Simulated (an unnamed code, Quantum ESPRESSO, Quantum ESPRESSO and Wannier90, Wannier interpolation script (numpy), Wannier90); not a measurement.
# ZnPt: spin Hall conductivity from Wannier functions

How well does ZnPt turn a charge current into a spin current?

Program: Quantum ESPRESSO and Wannier90. Level of theory: PBE, plane waves, spinors with spin–orbit coupling; Wannier interpolation. Results are calculated unless marked as measured.

### 1. The starting structure

The structure is tetragonal, space group P4/mmm (No. 123). Conventional cell: a = 2.864 Å, b = 2.864 Å, c = 3.510 Å, α = 90.00°, β = 90.00°, γ = 90.00°. Nearest to Zn lie 8 Pt at 2.68 Å and 4 Zn at 2.86 Å. Pt has 8 Zn at 2.68 Å and 4 Pt at 2.86 Å nearest. Farther neighbours are not listed.

Structure file:

```cif
data_structure
_symmetry_space_group_name_H-M 'P 1'
_symmetry_Int_Tables_number 1
_cell_length_a 2.8640
_cell_length_b 2.8640
_cell_length_c 3.5100
_cell_angle_alpha 90.000
_cell_angle_beta 90.000
_cell_angle_gamma 90.000
_cell_volume 28.79
loop_
_atom_site_label
_atom_site_type_symbol
_atom_site_fract_x
_atom_site_fract_y
_atom_site_fract_z
_atom_site_occupancy
Zn1 Zn 0.50000 0.50000 0.50000 1
Pt2 Pt 0.00000 0.00000 0.00000 1
```

The cell is taken from the Crystallography Open Database. 

### 2. Self-consistent run

A spin Hall current needs spin–orbit coupling here, so the states are spinors from the start. The run fixes the density and the energy scale for the windows of the Wannier step.

Input file scf.in:

```
&control
  calculation = 'scf', prefix = 'w', outdir = './tmp', pseudo_dir = './pseudo'
/
&system
  ibrav = 0, nat = 2, ntyp = 2
  ecutwfc = 71
  occupations = 'smearing', smearing = 'fd', degauss = 0.003675
  nbnd = 55
  noncolin = .true., lspinorb = .true.
/
&electrons
  conv_thr = 1e-09, mixing_beta = 0.4, mixing_mode = 'plain', electron_maxstep = 100
/
CELL_PARAMETERS angstrom
 2.86400000 0.00000000 0.00000000
 0.00000000 2.86400000 0.00000000
 0.00000000 0.00000000 3.51000000
ATOMIC_SPECIES
 Zn 1.0 Zn.upf
 Pt 1.0 Pt.upf
ATOMIC_POSITIONS crystal
 Zn 0.50000000 0.50000000 0.50000000
 Pt 0.00000000 0.00000000 0.00000000
K_POINTS automatic
 7 7 6 0 0 0
```

Command:

```console
$ OMP_NUM_THREADS=1 mpirun -n 4 pw.x -nk 4 -in scf.in > scf.out
```

Log:

```text
[excerpt: banner, timings and solver notes left out]
Program PWSCF v.7.5 starts
     bravais-lattice index     =            0
     lattice parameter (alat)  =       5.4122  a.u.
     unit-cell volume          =     194.2897 (a.u.)^3
     number of atoms/cell      =            2
     number of atomic types    =            2
     number of electrons       =        38.00
     number of Kohn-Sham states=           55
     kinetic-energy cutoff     =      71.0000  Ry
     charge density cutoff     =     284.0000  Ry
     scf convergence threshold =      1.0E-09
     mixing beta               =       0.4000
     number of iterations used =            8  plain     mixing
     Exchange-correlation= PBE
                           (   1   4   3   4   0   0   0)
     Non magnetic calculation with spin-orbit
     celldm(1)=   5.412176  celldm(2)=   0.000000  celldm(3)=   0.000000
     celldm(4)=   0.000000  celldm(5)=   0.000000  celldm(6)=   0.000000
     crystal axes: (cart. coord. in units of alat)
               a(1) = (   1.000000   0.000000   0.000000 )
               a(2) = (   0.000000   1.000000   0.000000 )
               a(3) = (   0.000000   0.000000   1.225559 )
     reciprocal axes: (cart. coord. in units 2 pi/alat)
               b(1) = (  1.000000  0.000000  0.000000 )
               b(2) = (  0.000000  1.000000  0.000000 )
               b(3) = (  0.000000  0.000000  0.815954 )
     PseudoPot. # 1 for Zn read from file:
     ./pseudo/Zn.upf
     Pseudo is Norm-conserving + core correction, Zval = 20.0
     Generated using ONCVPSP code by D. R. Hamann
     PseudoPot. # 2 for Pt read from file:
     ./pseudo/Pt.upf
     Pseudo is Norm-conserving + core correction, Zval = 18.0
     Generated using ONCVPSP code by D. R. Hamann
     atomic species   valence    mass     pseudopotential
     Zn               20.00     1.00000     Zn( 1.00)
     Pt               18.00     1.00000     Pt( 1.00)
     16 Sym. Ops., with inversion, found
   Cartesian axes
     site n.     atom                  positions (alat units)
         1        Zn     tau(   1) = (   0.5000000   0.5000000   0.6127793  )
         2        Pt     tau(   2) = (   0.0000000   0.0000000   0.0000000  )
     number of k points=    40  Fermi-Dirac smearing, width (Ry)=  0.0037
                       cart. coord. in units 2pi/alat
        k(    1) = (   0.0000000   0.0000000   0.0000000), wk =   0.0034014
        k(    2) = (   0.0000000   0.0000000   0.1359924), wk =   0.0068027
[... cut ...]
   -58.9327 -58.9327 -43.3130 -43.3130 -28.4459 -28.4459 -28.3639 -28.3639
    12.4178  12.4178  12.5924  12.5924  12.7060  12.7060  12.7868  12.7868
    13.6844  13.6844  14.9447  14.9447  16.0988  16.0988  16.7365  16.7365
    17.7403  17.7403  19.3872  19.3872  20.2255  20.2255  21.9483  21.9483
    24.9837  24.9837  26.3855  26.3855  28.9637  28.9637  30.4820  30.4820
    31.5544  31.5544  33.6473  33.6473  39.0341  39.0341  40.6198
          k = 0.4286 0.4286 0.2720 (  1971 PWs)   bands (ev):
  -105.7845-105.7845 -77.9931 -77.9931 -62.0073 -62.0073 -58.9506 -58.9506
   -58.9330 -58.9330 -43.3139 -43.3139 -28.4452 -28.4452 -28.3710 -28.3710
    12.6297  12.6297  12.7825  12.7825  12.8773  12.8773  13.2180  13.2180
    13.6695  13.6695  14.7081  14.7081  15.1823  15.1823  15.7218  15.7218
    18.3531  18.3531  19.7085  19.7085  21.7333  21.7333  23.7507  23.7507
    24.0108  24.0108  26.1803  26.1803  27.3333  27.3333  29.2218  29.2218
    29.8754  29.8754  31.8922  31.8922  41.1670  41.1670  42.7193
          k = 0.4286 0.4286-0.4080 (  1984 PWs)   bands (ev):
  -105.7845-105.7845 -77.9931 -77.9931 -62.0075 -62.0075 -58.9507 -58.9507
   -58.9332 -58.9332 -43.3145 -43.3145 -28.4450 -28.4450 -28.3748 -28.3748
    12.7554  12.7554  12.8611  12.8611  12.9876  12.9876  13.5714  13.5714
    13.6456  13.6456  14.4921  14.4921  14.7853  14.7853  15.3245  15.3245
    18.7918  18.7918  19.7655  19.7655  22.9508  22.9508  23.1758  23.1758
    24.5063  24.5063  25.9251  25.9251  27.2342  27.2342  28.3132  28.3132
    28.8162  28.8162  31.0610  31.0610  43.3593  43.3593  44.3413
     the Fermi energy is    20.2791 ev
!    total energy              =    -679.73457222 Ry
     estimated scf accuracy    <          9.7E-11 Ry
     smearing contrib. (-TS)   =      -0.00036230 Ry
     internal energy E=F+TS    =    -679.73420991 Ry
     The total energy is F=E-TS. E is the sum of the following terms:
     one-electron contribution =    -306.44441696 Ry
     hartree contribution      =     173.68443671 Ry
     xc contribution           =     -92.71156755 Ry
     ewald contribution        =    -454.26266211 Ry
     convergence has been achieved in  10 iterations
     XML data file, charge density, pseudopotentials, collected wavefunctions
     Called by init_run:
     Called by electrons:
     Called by c_bands:
     Called by *egterg:
     Called by h_psi:
                                        0.00s GPU  (     403 calls)
     General routines
     Parallel routines
=------------------------------------------------------------------------------=
   JOB DONE.
=------------------------------------------------------------------------------=
=------------------------------------------------------------------------------=
   JOB DONE.
=------------------------------------------------------------------------------=
```

Wall time 28 s (4 MPI ranks of Intel Xeon Platinum 8488C (Sapphire Rapids), shared host); 1.9 min of CPU time.

Read from the output:

* Fermi energy: 20.28 eV

The run, held to time reversal, converged; its Fermi energy lies at 20.28 eV on this program's zero.

### 3. States along a path

A path that lies mostly off the mesh serves as the test of the interpolation.

Input file bands.in:

```
&control
  calculation = 'bands', prefix = 'w', outdir = './tmp', pseudo_dir = './pseudo', verbosity = 'low'
/
&system
  ibrav = 0, nat = 2, ntyp = 2
  ecutwfc = 71
  occupations = 'smearing', smearing = 'fd', degauss = 0.003675
  nbnd = 55
  noncolin = .true., lspinorb = .true.
/
&electrons
  conv_thr = 1e-09, mixing_beta = 0.4, mixing_mode = 'plain', electron_maxstep = 100, diago_full_acc = .true.
/
CELL_PARAMETERS angstrom
 2.86400000 0.00000000 0.00000000
 0.00000000 2.86400000 0.00000000
 0.00000000 0.00000000 3.51000000
ATOMIC_SPECIES
 Zn 1.0 Zn.upf
 Pt 1.0 Pt.upf
ATOMIC_POSITIONS crystal
 Zn 0.50000000 0.50000000 0.50000000
 Pt 0.00000000 0.00000000 0.00000000
K_POINTS crystal_b
6
 0.00000000 0.00000000 0.00000000 10
 0.00000000 0.50000000 0.00000000 10
 0.50000000 0.50000000 0.00000000 10
 0.00000000 0.00000000 0.00000000 10
 0.00000000 0.00000000 0.50000000 10
 0.00000000 0.50000000 0.50000000 10
```

Command:

```console
$ OMP_NUM_THREADS=1 mpirun -n 4 pw.x -nk 4 -in bands.in > bands.out
```

Log:

```text
[excerpt: banner, timings and solver notes left out]
[banner, memory and clock lines left out]
     bravais-lattice index     =            0
     lattice parameter (alat)  =       5.4122  a.u.
     unit-cell volume          =     194.2897 (a.u.)^3
     number of atoms/cell      =            2
     number of atomic types    =            2
     number of electrons       =        38.00
     number of Kohn-Sham states=           55
     kinetic-energy cutoff     =      71.0000  Ry
     charge density cutoff     =     284.0000  Ry
     Exchange-correlation= PBE
[...]
-105.7846-105.7846 -77.9992 -77.9992 -62.0054 -62.0054 -58.9475 -58.9475
   -58.9317 -58.9317 -43.2933 -43.2933 -28.4280 -28.4280 -28.2804 -28.2804
    12.2525  12.2525  12.2945  12.2945  13.0369  13.0369  13.1453  13.1453
    13.4797  13.4797  14.5787  14.5787  15.8050  15.8050  17.9718  17.9718
    18.0651  18.0651  18.3533  18.3533  18.9309  18.9309  19.1950  19.1950
    23.2065  23.2065  24.4068  24.4068  33.6797  33.6797  35.1241  35.1241
    35.4223  35.4223  39.5964  39.5964  39.7089  39.7089  40.3462
     XML data file, pseudopotentials, collected wavefunctions
                                        0.00s GPU  (     452 calls)
                                        0.00s GPU  (     452 calls)
```

Run time: 21 s. Hardware: 4 MPI ranks; 81 s of CPU time.

### 4. States on the Wannier mesh

This interface needs every point of a uniform mesh, without symmetry, and many empty states for the outer window.

Input file nscf.in:

```
&control
  calculation = 'nscf', prefix = 'w', outdir = './tmp', pseudo_dir = './pseudo', verbosity = 'low'
/
&system
  ibrav = 0, nat = 2, ntyp = 2
  ecutwfc = 71
  occupations = 'smearing', smearing = 'fd', degauss = 0.003675
  nbnd = 90
  noncolin = .true., lspinorb = .true.
  nosym = .true., noinv = .true.
/
&electrons
  conv_thr = 1e-09, mixing_beta = 0.4, mixing_mode = 'plain', electron_maxstep = 100, diago_full_acc = .true.
/
CELL_PARAMETERS angstrom
 2.86400000 0.00000000 0.00000000
 0.00000000 2.86400000 0.00000000
 0.00000000 0.00000000 3.51000000
ATOMIC_SPECIES
 Zn 1.0 Zn.upf
 Pt 1.0 Pt.upf
ATOMIC_POSITIONS crystal
 Zn 0.50000000 0.50000000 0.50000000
 Pt 0.00000000 0.00000000 0.00000000
K_POINTS crystal
100
 0.0000000000 0.0000000000 0.0000000000 0.01000000
 0.0000000000 0.0000000000 0.2500000000 0.01000000
 0.0000000000 0.0000000000 0.5000000000 0.01000000
 ... (the rest of the uniform mesh)
```

Command:

```console
$ OMP_NUM_THREADS=1 mpirun -n 4 pw.x -nk 4 -in nscf.in > nscf.out
```

Log:

```text
[excerpt: banner, timings and solver notes left out]
[banner, memory and clock lines left out]
     bravais-lattice index     =            0
     lattice parameter (alat)  =       5.4122  a.u.
     unit-cell volume          =     194.2897 (a.u.)^3
     number of atoms/cell      =            2
     number of atomic types    =            2
     number of electrons       =        38.00
     number of Kohn-Sham states=           90
     kinetic-energy cutoff     =      71.0000  Ry
     charge density cutoff     =     284.0000  Ry
[...]
Check: negative core charge=   -0.000003
     The potential is recalculated from file :
     ./tmp/w.save/charge-density
     Starting wfcs are   40 randomized atomic wfcs +   50 random wfcs
     Band Structure Calculation
     End of band structure calculation
     Number of k-points >= 100: set verbosity='high' to print the bands.
     the Fermi energy is    20.1230 ev
     (compare with:    20.2791 eV, computed in scf)
     XML data file, pseudopotentials, collected wavefunctions
                                        0.00s GPU  (     924 calls)
                                        0.00s GPU  (     924 calls)
```

Wall time 86 s (4 MPI ranks).

### 5. The interface to Wannier90

Overlaps between neighbouring points give spreads and the position operator; the spin matrices serve the spin current.

Input file pw2wan.in:

```
&inputpp
  outdir = './tmp', prefix = 'w', seedname = 'w'
  write_mmn = .true., write_amn = .true., write_spn = .true., spn_formatted = .true.
/
```

Command:

```console
$ OMP_NUM_THREADS=1 mpirun -n 4 pw2wannier90.x -in pw2wan.in > pw2wannier90.out
```

Log:

```text
[excerpt: banner, timings and solver notes left out]
[banner, memory and clock lines left out]
     Reading nscf_save data
     ./tmp/w.save/
     IMPORTANT: XC functional enforced from input :
     Exchange-correlation= PBE
                           (   1   4   3   4   0   0   0)
     Any further DFT definition will be discarded
     Please, verify this is what you really want
     Check: negative core charge=   -0.000003
     Reading collected, re-writing distributed wavefunctions
      Spin CASE ( non-collinear )
  Wannier mode is: standalone
  -----------------
[...]
0.500000    0.500000    0.612779  0  1  1    1.000000
[... cut ...]
  *** Compute  A projections
  Number of local k points =      100
  AMN calculated
  ---------------
  *** Compute  M
  ---------------
  Number of local k points =      100
  MMN calculated
  ------------------
  *** Compute  Spin
  ------------------
  Number of local k points =      100
  SPIN calculated
  *** Orbital terms are not computed
  *** SHC terms are not computed
  ----------------
  *** Write bands
  ----------------
  *** Plot info is not printed
  *** Parity info is not printed
  ------------
  *** Stop pp
  ------------
     Internal routines:
     Internal routines:
```

Run time: 22 s. Hardware: 4 MPI ranks; 86 s of CPU time.

### 6. Wannier90

The subspace is chosen for smoothness across the zone with the frozen states kept; with no localisation steps the functions are the projections of the trial orbitals on that subspace.

Input file w.win:

```
num_wann = 36
num_bands = 74
exclude_bands = 1-16
dis_win_max = 62.5
dis_froz_max = 23.28
dis_num_iter = 100
dis_conv_tol = 1e-7
dis_mix_ratio = 0.8
num_iter = 0
conv_tol = 1e-6
conv_window = 4
num_print_cycles = 50
guiding_centres = true
spinors = true
spn_formatted = true
write_u_matrices = true
begin projections
f=0.500000,0.500000,0.500000:s;p;d
f=0.000000,0.000000,0.000000:s;p;d
end projections
begin unit_cell_cart
ang
 2.86400000 0.00000000 0.00000000
 0.00000000 2.86400000 0.00000000
 0.00000000 0.00000000 3.51000000
end unit_cell_cart
begin atoms_frac
Zn 0.50000000 0.50000000 0.50000000
Pt 0.00000000 0.00000000 0.00000000
end atoms_frac
mp_grid = 5 5 4
begin kpoints
 0.0000000000 0.0000000000 0.0000000000
 0.0000000000 0.0000000000 0.2500000000
 0.0000000000 0.0000000000 0.5000000000
 ... (the rest of the uniform mesh)
end kpoints
```

Command:

```console
$ OMP_NUM_THREADS=1 mpirun -n 4 wannier90.x w > wannier90.out
```

Log:

```text
[excerpt: banners, tables of k-points and intermediate centres left out]
                                    SYSTEM
                                    ------
                              Lattice Vectors (Ang)
                    a_1     2.864000   0.000000   0.000000
                    a_2     0.000000   2.864000   0.000000
                    a_3     0.000000   0.000000   3.510000
                   Unit Cell Volume:      28.79076  (Ang^3)
                        Reciprocal-Space Vectors (Ang^-1)
                    b_1     2.193850   0.000000   0.000000
                    b_2     0.000000   2.193850   0.000000
                    b_3     0.000000   0.000000   1.790081
 *----------------------------------------------------------------------------*
 |   Site       Fractional Coordinate          Cartesian Coordinate (Ang)     |
 +----------------------------------------------------------------------------+
 | zn   1   0.50000   0.50000   0.50000   |    1.43200   1.43200   1.75500    |
 | pt   1   0.00000   0.00000   0.00000   |    0.00000   0.00000   0.00000    |
 *----------------------------------------------------------------------------*
                                ------------
                                K-POINT GRID
                                ------------
             Grid size =  5 x  5 x  4      Total points =  100
 *---------------------------------- MAIN ------------------------------------*
 |  Number of Wannier Functions               :                36             |
 |  Number of Objective Wannier Functions     :                36             |
 |  Number of input Bloch states              :                74             |
[... cut ...]
  WF centre and spread    4  (  1.432000,  1.432000,  1.755000 )     1.44994249
  WF centre and spread    5  (  1.432000,  1.432000,  1.755000 )     1.43960152
  WF centre and spread    6  (  1.432000,  1.432000,  1.755000 )     1.43960152
  WF centre and spread    7  (  1.432000,  1.432000,  1.755000 )     1.43960152
  WF centre and spread    8  (  1.432000,  1.432000,  1.755000 )     1.43960152
  WF centre and spread    9  (  1.432000,  1.432000,  1.755000 )     0.43591441
  WF centre and spread   10  (  1.432000,  1.432000,  1.755000 )     0.43591441
  WF centre and spread   11  (  1.432000,  1.432000,  1.755000 )     0.50790805
  WF centre and spread   12  (  1.432000,  1.432000,  1.755000 )     0.50790805
  WF centre and spread   13  (  1.432000,  1.432000,  1.755000 )     0.50790805
  WF centre and spread   14  (  1.432000,  1.432000,  1.755000 )     0.50790805
  WF centre and spread   15  (  1.432000,  1.432000,  1.755000 )     0.43305381
  WF centre and spread   16  (  1.432000,  1.432000,  1.755000 )     0.43305381
  WF centre and spread   17  (  1.432000,  1.432000,  1.755000 )     0.51500024
  WF centre and spread   18  (  1.432000,  1.432000,  1.755000 )     0.51500024
  WF centre and spread   19  (  0.000000, -0.000000,  0.000000 )     2.01057758
  WF centre and spread   20  (  0.000000, -0.000000,  0.000000 )     2.01057758
  WF centre and spread   21  ( -0.000000, -0.000000, -0.000000 )     2.16493330
  WF centre and spread   22  (  0.000000,  0.000000, -0.000000 )     2.16493330
  WF centre and spread   23  ( -0.000000, -0.000000,  0.000000 )     2.04876927
  WF centre and spread   24  ( -0.000000,  0.000000,  0.000000 )     2.04876927
  WF centre and spread   25  (  0.000000, -0.000000, -0.000000 )     2.04876927
  WF centre and spread   26  (  0.000000,  0.000000,  0.000000 )     2.04876927
  WF centre and spread   27  ( -0.000000, -0.000000, -0.000000 )     0.88679662
  WF centre and spread   28  ( -0.000000,  0.000000,  0.000000 )     0.88679662
  WF centre and spread   29  ( -0.000000, -0.000000, -0.000000 )     0.87523146
  WF centre and spread   30  (  0.000000, -0.000000, -0.000000 )     0.87523146
  WF centre and spread   31  ( -0.000000, -0.000000, -0.000000 )     0.87523146
  WF centre and spread   32  (  0.000000, -0.000000,  0.000000 )     0.87523146
  WF centre and spread   33  ( -0.000000, -0.000000,  0.000000 )     0.84204551
  WF centre and spread   34  ( -0.000000, -0.000000,  0.000000 )     0.84204551
  WF centre and spread   35  ( -0.000000,  0.000000,  0.000000 )     0.89016774
  WF centre and spread   36  ( -0.000000, -0.000000, -0.000000 )     0.89016774
  Sum of centres and spreads ( 25.776000, 25.776000, 31.590000 )    41.60504486
         Spreads (Ang^2)       Omega I      =    22.892615376
        ================       Omega D      =     0.000393686
                               Omega OD     =    18.712035796
    Final Spread (Ang^2)       Omega Total  =    41.605044859
 Writing checkpoint file w.chk... done
 *---------------------------------------------------------------------------*
 |                               PLOTTING                                    |
 *---------------------------------------------------------------------------*
 *===========================================================================*
 *===========================================================================*
 All done: wannier90 exiting
```

This step gave:

```yaml
gauge_invariant_spread: 22.89 Å²
diagonal_spread: 3.94e-4 Å²
off_diagonal_spread: 18.71 Å²
total_spread: 41.61 Å²
```

[end of part 1 of 2]

[Logs and program files are shortened in this print: banners, set-up blocks, solver, clock and traceback lines can be left out without a mark of their own.]

[Logs are printed without paths, hosts, clocks, repeated set-up lines and the standing remarks that a program may print on its own settings, such as how far it seeks lower states.]

[Hosts, paths, dates, database ids (printed as entryN), source tags and the programs' standing remarks are cut or masked in the printed files.]

[Where a cell is said to come from a database of computed structures, the database is the Materials Project.]

[Lattice constants of own cells that a recipe calls measured were typed without a cited source.]
